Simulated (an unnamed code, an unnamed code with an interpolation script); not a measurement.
Planning a run of the unnamed code on Na2H4Pt (I4/mmm). The input:

```yaml
crystal:
  lattice:
    - [-2.635, 2.635, 3.4]
    - [2.635, -2.635, 3.4]
    - [2.635, 2.635, -3.4]
  atoms:
    - { symbol: Na, position: [0.75, 0.25, 0.5] }
    - { symbol: Na, position: [0.25, 0.75, 0.5] }
    - { symbol: H, position: [0.214, 0.214, 0.428] }
    - { symbol: H, position: [0.214, 0.786, 0.0] }
    - { symbol: H, position: [0.786, 0.786, 0.572] }
    - { symbol: H, position: [0.786, 0.214, 0.0] }
    - { symbol: Pt, position: [0.0, 0.0, 0.0] }
kpoints:
  mp_grid: { grid: [4, 4, 4] }
hamiltonian:
  xc: lda
  pseudopotentials: { kind: paw, paw: { folder: soft_1 }, xc_functional: pbe }
scf:
  occupations: { method: fixed }
gw:
  n_empty_bands: 183
  ecut_chi: 90
  qp_bands: [v8, c1]
  screening: { model: contour_deformation }
```

```sh
dft run input.yaml --threads 8 --pin off --max-ram 18432MiB --backend cpu --events-out ev --progress --plain --runs-dir out
```

**Question.** Estimate wall time and host memory on 8 threads of AMD EPYC 7B13 (Zen 3), shared host.

It took 27 s; on shared hardware allow 13 s to 53 s. Peak host memory was 1.0 GiB. The sizes that set the cost: 1819 plane waves a state, 13 irreducible k points, 203 bands summed, 173 plane waves in the screening and 10 SCF cycles.

The screening grows as filled bands × empty bands × pairs of k points, times the square of the screening basis for the matrix.

[Paths, hosts, dates, memory and timing lines, banners, echoed tables and standing remarks are left out of the program output.]

[Logs are printed without paths, hosts, clocks, repeated set-up lines and the standing remarks that a program may print on its own settings, such as how far it seeks lower states.]

[Runs of the session that timed out or met a known fault of the program may be left out.]

[Hosts, paths, dates, database ids (printed as entryN), source tags and the programs' standing remarks are cut or masked in the printed files.]
